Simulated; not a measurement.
Computed results, one entry a study. Some values are withheld and marked by numbers in brackets.

```
Monolayer T-PbI2, strain -3 %: surface electronic structure
1.0
     4.41835    0.00000    0.00000
    -2.20917    3.82640    0.00000
     0.00000    0.00000   18.69781
I Pb
2 1
Direct
  0.33333 0.66667 0.60262
  0.66667 0.33333 0.39738
  0.00000 0.00000 0.50000
# method: DFT, PBEsol, plane-wave PAW, scalar-relativistic; PAW set soft_1
# program: unnamed code
# settings of one run: cutoff 420 eV, 6×6×1 k-mesh, Fermi-Dirac occupations, smearing width 0.02 eV, photon energies (21.2, 40.8, 250, 1486.7, 5414.7) eV, gaussian fwhm 0.2 eV, lorentzian fwhm at zero 0.2 eV, lorentzian slope 0.08 eV per eV, sample temperature 77 K, light unpolarised, analyser angle 60 deg from the beam (unpolarised) or the polarisation (linear), emission gaussian fwhm 0.5 eV, emission angle 30 deg from the normal, DOS method Gaussian, spectral half width 0.15 eV, supercell matrix ([1, 0, 0], [0, 1, 0], [0, 0, 1]), paw, PAW set soft 1
# cost: 2 runs, 10 s in all on 4 threads of Arm Neoverse V1, shared host (the runs of this entry)
# notes: At 1486.7 eV the valence spectrum has its highest listed peaks within 13 eV at 1.1 eV (I 5p), 2.1 eV (I 5p) and 11.5 eV (I 5s), and the deeper Pb 5d line at 15.9 eV is higher still (without the spin–orbit splitting that a measurement shows). Spin–orbit coupling is left out, which matters for the heavy atoms here. The affinity uses the Kohn–Sham gap, which is too small, so the true affinity is lower and the true ionisation potential usually higher.
# ionisation potential: [1]
# electron affinity (Kohn–Sham): [2]
```

Q: Give the missing entries.

[1] ionisation potential (PbI2): 6.16 eV. The valence top of monolayer T-PbI2, strain -3 % lies 6.16 eV below the vacuum and the lowest empty level 3.62 eV.
[2] electron affinity (Kohn–Sham) (PbI2): 3.62 eV. The valence top of monolayer T-PbI2, strain -3 % lies 6.16 eV below the vacuum and the lowest empty level 3.62 eV.

[Logs are printed without paths, hosts, clocks, repeated set-up lines and the standing remarks that a program may print on its own settings, such as how far it seeks lower states.]

[Hosts, paths, dates, database ids (printed as entryN), source tags and the programs' standing remarks are cut or masked in the printed files.]

[Maps of the electrostatic potential energy from the program leave out the sawtooth potential of an applied field or a dipole correction, so their vacuum need not be flat; work functions include it.]
